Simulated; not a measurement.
**The substitutional impurity Ge_Sn in SnO2 (P4_2/mnm) at charge −1**

Wanted: the geometry of Ge_Sn at charge −1 in SnO2 (P4_2/mnm), and the states that it brings. We take a cell of 72 host atoms with 1 Sn taken out and 1 Ge put in.

Main program and level: unnamed code; plane-wave PAW DFT, r2SCAN; relaxation and single points of a defect supercell at fixed charge in a uniform background.

**1. Set-up**

The cell holds 72 atoms: 23 Sn, 48 O and 1 Ge. Cell: a = 9.516 Å, b = 9.516 Å, c = 9.602 Å, α = 90.0°, β = 90.0°, γ = 90.0°. It derives from SnO2 (space group P4_2/mnm). Nearest the centre at fractional (0.500, 0.500, 0.667): Ge68 at 0.00 Å, O71 at 2.06 Å, O18 at 2.06 Å, O28 at 2.07 Å, O45 at 2.07 Å, O34 at 2.07 Å, O51 at 2.07 Å, Sn62 at 3.20 Å. The cell carries charge −1.

Coordinates:

```xyz
72
Lattice="9.5155 0.0000 0.0000 0.0000 9.5155 0.0000 0.0000 0.0000 9.6020" Properties=species:S:1:pos:R:3 pbc="T T T"
Sn    2.3789    2.3789    1.6003
Sn    0.0000    0.0000    0.0000
O     0.9233    3.8345    1.6003
O     3.8345    0.9233    1.6003
O     1.4556    1.4556    0.0000
O     3.3022    3.3022    0.0000
Sn    2.3789    2.3789    4.8010
Sn    0.0000    0.0000    3.2007
O     0.9233    3.8345    4.8010
O     3.8345    0.9233    4.8010
O     1.4556    1.4556    3.2007
O     3.3022    3.3022    3.2007
Sn    2.3789    2.3789    8.0017
Sn    0.0000    0.0000    6.4014
O     0.9233    3.8345    8.0017
O     3.8345    0.9233    8.0017
O     1.4556    1.4556    6.4014
O     3.3022    3.3022    6.4014
Sn    2.3789    7.1366    1.6003
Sn    0.0000    4.7578    0.0000
O     0.9233    8.5922    1.6003
O     3.8345    5.6810    1.6003
O     1.4556    6.2134    0.0000
O     3.3022    8.0599    0.0000
Sn    2.3789    7.1366    4.8010
Sn    0.0000    4.7578    3.2007
O     0.9233    8.5922    4.8010
O     3.8345    5.6810    4.8010
O     1.4556    6.2134    3.2007
O     3.3022    8.0599    3.2007
Sn    2.3789    7.1366    8.0017
Sn    0.0000    4.7578    6.4014
O     0.9233    8.5922    8.0017
O     3.8345    5.6810    8.0017
O     1.4556    6.2134    6.4014
O     3.3022    8.0599    6.4014
Sn    7.1366    2.3789    1.6003
Sn    4.7578    0.0000    0.0000
O     5.6810    3.8345    1.6003
O     8.5922    0.9233    1.6003
O     6.2134    1.4556    0.0000
O     8.0599    3.3022    0.0000
Sn    7.1366    2.3789    4.8010
Sn    4.7578    0.0000    3.2007
O     5.6810    3.8345    4.8010
O     8.5922    0.9233    4.8010
O     6.2134    1.4556    3.2007
O     8.0599    3.3022    3.2007
Sn    7.1366    2.3789    8.0017
Sn    4.7578    0.0000    6.4014
O     5.6810    3.8345    8.0017
O     8.5922    0.9233    8.0017
O     6.2134    1.4556    6.4014
O     8.0599    3.3022    6.4014
Sn    7.1366    7.1366    1.6003
Sn    4.7578    4.7578    0.0000
O     5.6810    8.5922    1.6003
O     8.5922    5.6810    1.6003
O     6.2134    6.2134    0.0000
O     8.0599    8.0599    0.0000
Sn    7.1366    7.1366    4.8010
Sn    4.7578    4.7578    3.2007
O     5.6810    8.5922    4.8010
O     8.5922    5.6810    4.8010
O     6.2134    6.2134    3.2007
O     8.0599    8.0599    3.2007
Sn    7.1366    7.1366    8.0017
Ge    4.7578    4.7578    6.4014
O     5.6810    8.5922    8.0017
O     8.5922    5.6810    8.0017
O     6.2134    6.2134    6.4014
O     8.0599    8.0599    6.4014
```

Known beforehand: the electronic dielectric constant, (4.60, 4.60, 4.91), and the static one, (13.48, 13.48, 10.42), from a response run on this crystal (DFPT, PBEsol) at that run's own cell.

The cell's shortest repeat is 9.5 Å.

The run is spin-polarised, with the moment locked to 1 μB.

**2. Relaxation, r2SCAN**

Random displacements of about 0.05 Å break the site symmetry at the start, so that the relaxation can reach a distorted minimum if there is one. Forces are taken at one point at (¼, ¼, ¼). The cell holds 1 electron more than the neutral one, with a uniform background that keeps it neutral on the whole. The electron count is odd, so at least one spin is unpaired; this run locks the moment at 1 μB.

Input file qm1_M1.relax/input.yaml:

```yaml
crystal:
  lattice:
    - [4.75775154, 0.0, 0.0]
    - [0.0, 4.75775154, 0.0]
    - [0.0, 0.0, 3.20068146]
  atoms:
    - { symbol: Sn, position: [0.5, 0.5, 0.5] }
    - { symbol: Sn, position: [0.0, 0.0, 0.0] }
    - { symbol: O, position: [0.19405723, 0.80594277, 0.5] }
    - { symbol: O, position: [0.80594277, 0.19405723, 0.5] }
    - { symbol: O, position: [0.30594277, 0.30594277, 0.0] }
    - { symbol: O, position: [0.69405723, 0.69405723, 0.0] }
  supercell: [2, 2, 3]
  defects: [{ substitution: { at: 67, symbol: Ge } }]
total_charge: -1
basis:
  ecutwfc: 500
  xc_grid: 2
hamiltonian:
  xc: r2scan
  pseudopotentials: { kind: paw, paw: { folder: soft_1 } }
kpoints:
  mp_grid: { grid: [1, 1, 1], shift: [0.25, 0.25, 0.25] }
magnetization:
  spin_polarized: true
  initial_magnetization: 1
  spin_locking: { lock_magnetization: hard }
scf:
  occupations: { method: fixed }
  max_iter: 60
output:
  forces: true
  charged_corrections: { epsilon: [4.6, 4.6, 4.91], static_epsilon: [13.48, 13.48, 10.42] }
relax:
  f_tol: 0.02
  max_steps: 80
  random_displacement: { amplitude: 0.05, seed: 9049 }
checkpoint:
  write: "../qm1_M1.relax.run"
  compress: false
  write_wavefunctions: true
  write_every: 100000
```

On the command line:

```sh
$ dft run input.yaml --threads 4 --pin off --max-ram 15073MiB --backend cpu --events-out ev --progress --plain --runs-dir out
```

Numbers of over 12 decimals in the logs are rounded to 6 here.

The program printed:

```text
[... repeated set-up lines and file paths are left out, and long positions are rounded to six places ...]
Warning: This run holds its total moment fixed (magnetization.spin_locking.lock_magnetization: hard) and mixes its density by anderson or broyden (scf.mixing.algorithm, typed or taken by auto). [...]
Engine: dft, aarch64-unknown-linux-gnu
Pseudopotentials: kind: paw
Pseudopotential: Sn, paw, valence charge 14, recommended cutoff 500 eV (meta_gga), soft_1/Sn.paw
Pseudopotential: O, paw, valence charge 6, recommended cutoff 500 eV (meta_gga), soft_1/O.paw
Pseudopotential: Ge, paw, valence charge 14, recommended cutoff 500 eV (meta_gga), soft_1/Ge.paw
Functional definition: r2SCAN
  parameter k0 = 0.174
  parameter k1 = 0.065
  parameter a1 = 4.9479
  exchange = r2scan_x(k0 = k0, k1 = k1, a1 = a1)
  correlation = r2scan_c
Crystal: 72 atoms, lattice volume = 869.415 Å³
Basis set: ecut = 500 eV, 22119 PW (Γ), exchange–correlation on 144×144×144 points (8 copies of the dense FFT grid, shifted against one another)
Bands: 385, of which v1, the nominal top of the filled ones, is band 313 counted from 1 (312 counted from 0)
Symmetry: 1 space group operations
k-points: 1
Non-local potential: Sn, projectors of the file, l = 0: 2, l = 1: 2, l = 2: 2, l = 3: 1
Non-local potential: O, projectors of the file, l = 0: 2, l = 1: 2, l = 2: 1
Non-local potential: Ge, projectors of the file, l = 0: 2, l = 1: 2, l = 2: 3, l = 3: 1
PAW form: soft (Blöchl's): semilocal exchange-correlation on the pseudo side does not see the compensation charge
PAW frozen core: Sn, regenerated for the run's functional (the file was generated under x = pbe(κ = 0.804, μ = 0.219515), c = pbe(β = 0.066725))
PAW frozen core: O, regenerated for the run's functional (the file was generated under x = pbe(κ = 0.804, μ = 0.219515), c = pbe(β = 0.066725))
PAW frozen core: Ge, regenerated for the run's functional (the file was generated under x = pbe(κ = 0.804, μ = 0.219515), c = pbe(β = 0.066725))
PAW one-centre angular grid: Sn, 590 points (default); XC on 160 Gauss nodes
PAW one-centre angular grid: O, 302 points (default); XC on 160 Gauss nodes
PAW one-centre angular grid: Ge, 590 points (default); XC on 160 Gauss nodes
Initial density: superposition of atomic densities (chi_scale 0.1, normalization cell, long waves kept (reshape's long-wave potential 0.12 eV rms))
Starting moments: Σ|m| = 1 μB on 72 of 72 sites
Initial wavefunctions: pseudopotential atomic-orbital guess
Functional: x = r2scan, c = r2scan; τ floored in thin density (d = 2e-4 eV/Å³)
SCF iter   1: F=—  HF=-170482.302620 eV  |F-HF|=—  |Δ(HF+E_count)|=         —  Δρ=4.10e-2 (↑3.99e-2 ↓4.10e-2)  dr2=4.53e1  dr2_τ=1.51e0  dr2_m=7.05e-3  M=1.000 μB ∫|m|=1.022 μB  β_m=1.20  ethr=3.10e-3  ⟨swp⟩=4.0  Hψ=2776  notcnv=0  defer=138
preconditioner: auto → Resta (q_TF=auto, 2.582 Å⁻¹)  ε∞=3.2  [insulator: Δε(μ)=1.225 eV  Ē_g=21.141 eV  n_scr=250 (ndim 8)  ℏωp=31.5 eV  f_vac=0.000  ε∞_Penn≈3.2]
spin=Collinear: Resta preconditioning applied to the charge; magnetization (m = ρ↑ − ρ↓) channel mixes plain (no charge-response kernel on spin).
SCF iter   2: F=—  HF=-170479.383798 eV  |F-HF|=—  |Δ(HF+E_count)|=    2.92e0  Δρ=2.65e-2 (↑2.65e-2 ↓2.64e-2)  dr2=1.70e1  dr2_τ=1.24e-1  dr2_m=5.14e-4  M=1.000 μB ∫|m|=1.074 μB  β_m=1.20  ethr=3.10e-3  ⟨swp⟩=3.0  Hψ=1231  notcnv=0  defer=136  κ⁻¹=1.0e0(r=1)
SCF iter   3: F=—  HF=-170479.967267 eV  |F-HF|=—  |Δ(HF+E_count)|=   5.83e-1  Δρ=1.35e-2 (↑1.34e-2 ↓1.35e-2)  dr2=3.10e0  dr2_τ=4.53e-2  dr2_m=2.75e-4  M=1.000 μB ∫|m|=1.101 μB  β_m=1.20  ethr=2.73e-3  ⟨swp⟩=3.0  Hψ=1257  notcnv=0  defer=139  κ⁻¹=8.5e-2(r=2)
SCF iter   4: F=—  HF=-170480.327037 eV  |F-HF|=—  |Δ(HF+E_count)|=   3.60e-1  Δρ=6.46e-3 (↑6.46e-3 ↓6.36e-3)  dr2=5.99e-1  dr2_τ=1.53e-2  dr2_m=1.54e-4  M=1.000 μB ∫|m|=1.101 μB  β_m=1.20  ethr=4.96e-4  ⟨swp⟩=2.5  Hψ=1047  notcnv=0  defer=141  κ⁻¹=1.5e-2(r=3)
SCF iter   5: F=—  HF=-170480.436381 eV  |F-HF|=—  |Δ(HF+E_count)|=   1.09e-1  Δρ=1.27e-3 (↑1.27e-3 ↓1.26e-3)  dr2=2.75e-2  dr2_τ=7.25e-4  dr2_m=1.27e-4  M=1.000 μB ∫|m|=1.099 μB  β_m=1.20  ethr=9.58e-5  ⟨swp⟩=2.0  Hψ=858  notcnv=0  defer=141  κ⁻¹=2.6e-4(r=4)
SCF iter   6: F=—  HF=-170480.454603 eV  |F-HF|=—  |Δ(HF+E_count)|=   1.82e-2  Δρ=6.22e-4 (↑5.53e-4 ↓6.22e-4)  dr2=4.39e-3  dr2_τ=1.43e-4  dr2_m=1.71e-4  M=1.000 μB ∫|m|=1.104 μB  β_m=1.20  ethr=4.39e-6  ⟨swp⟩=2.0  Hψ=1364  notcnv=0  defer=141  κ⁻¹=1.0e-4(r=5)
SCF iter   7: F=—  HF=-170480.458814 eV  |F-HF|=—  |Δ(HF+E_count)|=   4.21e-3  Δρ=2.75e-4 (↑2.75e-4 ↓2.71e-4)  dr2=1.14e-3  dr2_τ=3.32e-5  dr2_m=9.30e-6  M=1.000 μB ∫|m|=1.101 μB  β_m=1.20  ethr=7.03e-7  ⟨swp⟩=2.5  Hψ=1215  notcnv=0  defer=141  κ⁻¹=4.2e-5(r=6)
SCF iter   8: F=—  HF=-170480.459270 eV  |F-HF|=—  |Δ(HF+E_count)|=   4.55e-4  Δρ=1.01e-4 (↑1.01e-4 ↓9.75e-5)  dr2=1.91e-4  dr2_τ=4.45e-6  dr2_m=3.54e-6  M=1.000 μB ∫|m|=1.101 μB  β_m=1.20  ethr=1.83e-7  ⟨swp⟩=2.0  Hψ=1328  notcnv=0  defer=141  κ⁻¹=9.4e-6(r=7)
SCF iter   9: F=—  HF=-170480.459312 eV  |F-HF|=—  |Δ(HF+E_count)|=   4.22e-5  Δρ=4.47e-5 (↑4.11e-5 ↓4.47e-5)  dr2=4.47e-5  dr2_τ=6.54e-7  dr2_m=2.22e-7  M=1.000 μB ∫|m|=1.101 μB  β_m=1.20  ethr=3.06e-8  ⟨swp⟩=2.5  Hψ=1259  notcnv=0  defer=141  κ⁻¹=1.4e-6(r=8)
SCF iter  10: F=—  HF=-170480.459330 eV  |F-HF|=—  |Δ(HF+E_count)|=   1.84e-5  Δρ=1.55e-5 (↑1.55e-5 ↓1.41e-5)  dr2=3.58e-6  dr2_τ=1.15e-7  dr2_m=1.01e-7  M=1.000 μB ∫|m|=1.101 μB  β_m=1.20  ethr=1.60e-9  ⟨swp⟩=2.0  Hψ=2627  notcnv=0  κ⁻¹=7.2e-7(r=8)
SCF iter  11: F=-170480.459333 eV  HF=-170480.459333 eV  |F-HF|=3.17e-8  |Δ(HF+E_count)|=   2.40e-6  Δρ=9.64e-6 (↑9.21e-6 ↓9.64e-6)  dr2=1.17e-6  dr2_τ=5.30e-8  dr2_m=6.02e-9  M=1.000 μB ∫|m|=1.101 μB  ethr=5.73e-10  ⟨swp⟩=3.0  Hψ=1652  notcnv=0
SCF 1 converged in 11 iterations: F = -170480.459333 eV  dr2 = 1.17e-6
  greatest PAW one-centre occupation: 0.999 electrons in one spin orbital (limit 2), on the Ge atom at site 67 (counted from 0), in its partial waves of l = 2
relax step   1: F+E_penalty+E_count = -170480.45933257 eV  Δ(F+E_penalty+E_count) = +0.000e0 eV  max|allowed force component| = 1.992e0 eV/Å  Δτ_max = 0.0000 Å  (11 SCF iters, dr2 threshold 1.00e-5 eV, accepted)
[... the SCF cycles and remarks between the steps are left out from here to the last step ...]
relax step   2: F+E_penalty+E_count = -170482.30647941 eV  Δ(F+E_penalty+E_count) = -1.847e0 eV  max|allowed force component| = 9.137e-1 eV/Å  Δτ_max = 0.1335 Å  (8 SCF iters, dr2 threshold 1.00e-4 eV, accepted)
[...]
SCF iter   2: F=—  HF=-170482.752924 eV  |F-HF|=—  |Δ(HF+E_count)|=   1.57e-4  Δρ=7.65e-5 (↑7.65e-5 ↓7.62e-5)  dr2=9.21e-5  dr2_τ=1.33e-6  dr2_m=4.61e-9  M=1.000 μB ∫|m|=1.079 μB  β_m=1.20  ethr=3.21e-8  ⟨swp⟩=2.0  Hψ=1421  notcnv=0  defer=141  κ⁻¹=1.0e0(r=1)
SCF iter   3: F=—  HF=-170482.754000 eV  |F-HF|=—  |Δ(HF+E_count)|=   1.08e-3  Δρ=4.28e-5 (↑4.26e-5 ↓4.28e-5)  dr2=3.09e-5  dr2_τ=5.36e-7  dr2_m=2.20e-9  M=1.000 μB ∫|m|=1.079 μB  β_m=1.20  ethr=1.47e-8  ⟨swp⟩=2.0  Hψ=911  notcnv=0  defer=137  κ⁻¹=3.6e-2(r=2)
SCF iter   4: F=—  HF=-170482.754009 eV  |F-HF|=—  |Δ(HF+E_count)|=   8.19e-6  Δρ=1.20e-5 (↑1.17e-5 ↓1.20e-5)  dr2=4.37e-6  dr2_τ=4.42e-8  dr2_m=1.59e-9  M=1.000 μB ∫|m|=1.079 μB  β_m=1.20  ethr=4.94e-9  ⟨swp⟩=2.0  Hψ=1248  notcnv=0  defer=137  κ⁻¹=1.3e-3(r=3)
SCF iter   5: F=—  HF=-170482.754010 eV  |F-HF|=—  |Δ(HF+E_count)|=   1.24e-6  Δρ=6.19e-6 (↑6.19e-6 ↓5.85e-6)  dr2=1.11e-6  dr2_τ=1.04e-8  dr2_m=1.86e-9  M=1.000 μB ∫|m|=1.079 μB  β_m=1.20  ethr=6.99e-10  ⟨swp⟩=2.0  Hψ=922  notcnv=0  defer=137  κ⁻¹=4.9e-4(r=4)
SCF iter   6: F=—  HF=-170482.754010 eV  |F-HF|=—  |Δ(HF+E_count)|=   1.35e-7  Δρ=2.10e-6 (↑1.95e-6 ↓2.10e-6)  dr2=1.05e-7  dr2_τ=1.69e-9  dr2_m=8.17e-10  M=1.000 μB ∫|m|=1.079 μB  β_m=1.20  ethr=1.78e-10  ⟨swp⟩=2.0  Hψ=1213  notcnv=0  defer=137  κ⁻¹=1.8e-4(r=5)
SCF iter   7: F=-170482.754010 eV  HF=-170482.754010 eV  |F-HF|=2.61e-8  |Δ(HF+E_count)|=   2.51e-8  Δρ=9.67e-7 (↑9.67e-7 ↓9.51e-7)  dr2=1.80e-8  dr2_τ=3.77e-10  dr2_m=1.76e-10  M=1.000 μB ∫|m|=1.079 μB  ethr=1.60e-11  ⟨swp⟩=3.5  Hψ=2155  notcnv=0
SCF 5 converged in 7 iterations: F = -170482.754010 eV  dr2 = 1.80e-8
relax step   5: F+E_penalty+E_count = -170482.75401001 eV  Δ(F+E_penalty+E_count) = -2.718e-4 eV  max|allowed force component| = 1.147e-2 eV/Å  Δτ_max = 0.0021 Å  (7 SCF iters, accepted)
NSCF: frozen V_eff on 1 k-points
the band table was solved once a step of the walk had ended and its energy, with any forces and stress, was formed, with the checks that follow a solve (3373 applications of the Hamiltonian). They found nothing against the state; [...]
iter 1 solved again at ethr=2.91e-12 eV; its pass at ethr=3.10e-3 eV (dr2=1.82e-8 eV) is discarded
SCF iter   1: F=—  HF=-170482.754010 eV  |F-HF|=—  |Δ(HF+E_count)|=         —  Δρ=9.67e-7 (↑9.67e-7 ↓9.50e-7)  dr2=1.80e-8  dr2_τ=3.77e-10  dr2_m=1.75e-10  M=1.000 μB ∫|m|=1.079 μB  β_m=1.20  ethr=2.91e-12  ⟨swp⟩=2.5  Hψ=2743  notcnv=0
SCF iter   2: F=-170482.754010 eV  HF=-170482.754010 eV  |F-HF|=1.50e-8  |Δ(HF+E_count)|=   1.39e-8  Δρ=7.23e-7 (↑7.23e-7 ↓7.21e-7)  dr2=1.11e-8  dr2_τ=2.01e-10  dr2_m=5.73e-12  M=1.000 μB ∫|m|=1.079 μB  ethr=2.89e-12  ⟨swp⟩=2.0  Hψ=1403  notcnv=0
SCF 6 converged in 2 iterations: F = -170482.754010 eV  dr2 = 1.11e-8
NSCF: frozen V_eff on 1 k-points
the band table was solved once a step of the walk had ended and its energy, with any forces and stress, was formed, with the checks that follow a solve (2428 applications of the Hamiltonian). They found nothing against the state; [...]
SCF converged after 2 iterations
Stability not checked: this state was not tested for a lower state beside it, because the mixer in use, unlike msr1, does not test its closes by its own steps (another_mixer; see scf.mixing.algorithm and scf.lower_state_search)
Magnetization: 1.0000 μB (313.0000 up, 312.0000 down)
Absolute magnetization: 1.0561 μB (∫|ρ↑−ρ↓|, with the PAW one-centre terms)
Spin contamination: 0.0002 ħ² per cell (⟨S²⟩ above its minimum at these occupations)
Per-site moments (μB) at R_I (Å): [(0.00809835, 0.849110), (0.00717082, 0.852344), (0.00685272, 0.849110), [... 69 left out ...]
Free energy (F): -170482.754010 eV
Harris-Foulkes:  -170482.754010 eV  (|F-HF|=1.50e-8)
Internal energy: -170482.754010 eV  (E = F + TS)
E sigma→0 (E₀):  -170482.754010 eV
Fermi energy:    11.545940 (↑ 11.545940, ↓ 8.698061) eV
--- Per-component energies (eV) ---
  E_band       = -2038.411115
  E_kinetic    = 12186.779168
  E_local      = -39522.707675  (includes V_loc(G=0)·N_el)
  E_nonlocal   = 6058.122565
  E_hartree    = 18018.916340
  E_xc         = -6114.932285
  E_vxc        = -6908.886734  (∫ρ·V_xc dr)
  E_paw        = -111154.279262  (= ΣΔE_a)
  E_vpaw       = -10322.797874  (= ΣTr[D̂ρ^β])
  E_aug_tail   = 0.014648  (compensation charges beyond the density's cutoff)
  E_vtau       = 433.231537  (kinetic-family band-sum trace: ∫τ·v_τ [+ j·A + Jᵃ·Aᵃ] dr)
  E_ewald      = -49968.960960
  E_core_change = 14.293453  (= ΣΔE_core)
  E_smearing   = -0.000000  (= −TS)
  E_closure    = 0.000000  (closes the sum)
  E_deformation_potential = -17.517394  (in the stress; not in F)
  Σ components = -170482.754010   (vs F -170482.754010, Δ=0.00e0)
--- Forces (eV/Å), atoms counted from 1 ---
  atom   1  Sn    -0.00214737    -0.00419861     0.00069212
  atom   2  Sn    -0.00127393    -0.00081323    -0.00306259
  [... 15 atoms left out ...]
  atom  18  O      0.00895411     0.00720979    -0.00043059
  [... 9 atoms left out ...]
  atom  28  O     -0.00392460     0.00043978    -0.00126990
  [... 5 atoms left out ...]
  atom  34  O     -0.00291220    -0.00145897    -0.00023616
  [... 10 atoms left out ...]
  atom  45  O      0.00144819    -0.00143673     0.00097339
  [... 5 atoms left out ...]
  atom  51  O      0.00335526    -0.00302013     0.00063588
  [... 1 atom left out ...]
  atom  53  O     -0.00026058    -0.00173313     0.00097539
  [... 2 atoms left out ...]
  atom  56  Sn     0.00155040     0.00116584    -0.00695287
  [... 5 atoms left out ...]
  atom  62  Sn     0.00297490     0.00500012     0.00423250
  [... 5 atoms left out ...]
  atom  68  Ge     0.00184500     0.00152644     0.00127430
  [... 2 atoms left out ...]
  atom  71  O     -0.00856658    -0.00694575     0.00167060
  [... 1 atom left out ...]
  max |Σ_I F_I| component: 4.50e-4 eV/Å
--- Charged-cell corrections in eV (Makov–Payne, q = -1.000 e, ε = [13.480, 13.480, 10.420]) ---
  F (periodic)     = -170482.754010  (uncorrected; the corrections below are reported, never added to it)
  E_corr1          = +0.171879  (monopole, q²α_M/2ε̄L, of the cell on which ε is isotropic)
  F Makov-Payne    = -170482.582131  (F + E_corr1; no measured alignment; for a localised charge, not one spread in a band: unchecked)
  no potential alignment in this run, which stands beside a crystal: run the host's input off dft write-host-input, and read the two finished runs by dft place-levels (neither reads a slab, a wire or a sheet, whose cell leaves a vacuum)
--- Band table (eV) ---
  k-point 0 ↑: bands = ["-15.5887", "-15.5769", "-15.3997", "-15.3724", [... 377 left out ...] "20.7184", "20.7232", "20.7562", "20.8114"]
  k-point 0 ↓: bands = ["-15.5791", "-15.5669", "-15.3891", "-15.3617", [... 377 left out ...] "20.7582", "20.7645", "20.7993", "20.8530"]
--- Relaxed structure (5 steps of the walk, 5 accepted, 0 SCFs on fresh bases) ---
  F+E_penalty+E_count = -170482.75401001 eV   max|allowed force component| = 1.147e-2 eV/Å
  atoms:
    - { symbol: Sn, position: [0.249191, 0.248675, 0.166908] }
    - { symbol: Sn, position: [2.432207298095492e-5, -0.000522, -0.000644] }
    [... 15 atoms left out ...]
    - { symbol: O, position: [0.355169, 0.354736, 0.667046] }
    [... 9 atoms left out ...]
    - { symbol: O, position: [0.407020, 0.592624, 0.512446] }
    [... 5 atoms left out ...]
    - { symbol: O, position: [0.407009, 0.592649, 0.821365] }
    [... 10 atoms left out ...]
    - { symbol: O, position: [0.593101, 0.406375, 0.512451] }
    [... 5 atoms left out ...]
    - { symbol: O, position: [0.593068, 0.406394, 0.821353] }
    [... 1 atom left out ...]
    - { symbol: O, position: [0.654119, 0.150069, 0.666753] }
    [... 2 atoms left out ...]
    - { symbol: Sn, position: [0.500008, 0.499487, -0.003668] }
    [... 5 atoms left out ...]
    - { symbol: Sn, position: [0.500043, 0.499444, 0.337486] }
    [... 5 atoms left out ...]
    - { symbol: Ge, position: [0.500012, 0.499486, 0.666898] }
    [... 2 atoms left out ...]
    - { symbol: O, position: [0.644878, 0.644247, 0.666759] }
    [... 1 atom left out ...]
```

The job ended after 6.1 min (4 threads of Arm Neoverse V1, shared host; peak memory 4.9 GiB; 24 min of CPU time).

Step by step:

| step | energy less that of the first step (eV) | largest force component (eV/Å) |
| --- | --- | --- |
| 1 | 0.0000 | 1.9917 |
| 2 | -1.8471 | 0.9137 |
| 3 | -2.2608 | 0.3776 |
| 4 | -2.2944 | 0.0337 |
| 5 | -2.2947 | 0.0115 |

The atoms that moved most (Å, from the sites as typed, ahead of the random displacement, the mean shift of all atoms taken out):

| atom | dx | dy | dz | length |
| --- | --- | --- | --- | --- |
| O51 | -0.038 | 0.037 | -0.117 | 0.129 |
| O28 | 0.038 | -0.037 | 0.117 | 0.129 |
| O45 | -0.038 | 0.037 | 0.117 | 0.129 |
| O34 | 0.038 | -0.037 | -0.117 | 0.129 |
| O18 | 0.077 | 0.078 | 0.001 | 0.110 |
| O71 | -0.077 | -0.078 | -0.001 | 0.110 |
| Sn61 | -0.033 | -0.033 | 0.013 | 0.048 |
| Sn13 | 0.033 | 0.032 | -0.013 | 0.048 |

The largest force component ends at 0.0115 eV/Å, within the tolerance of 0.02 eV/Å. The energy fell by 2.29 eV, counted from the randomly displaced start.

Neighbours of Ge68 at the end:

| atom | distance (Å) |
| --- | --- |
| O28 | 1.941 |
| O51 | 1.941 |
| O45 | 1.941 |
| O34 | 1.941 |
| O18 | 1.949 |
| O71 | 1.949 |
| Sn62 | 3.163 |
| Sn56 | 3.163 |

(Continued in part 2 of 2.)

[Logs are printed without paths, hosts, clocks, repeated set-up lines and the standing remarks that a program may print on its own settings, such as how far it seeks lower states.]

[Hosts, paths, dates, database ids (printed as entryN), source tags and the programs' standing remarks are cut or masked in the printed files.]

[A defect's name tells the site on which it was built; relaxed atoms can leave that site.]

[For some hosts the program warned that the k-mesh of the response run may be too coarse for force constants and the static dielectric constant; such warnings are not shown here.]
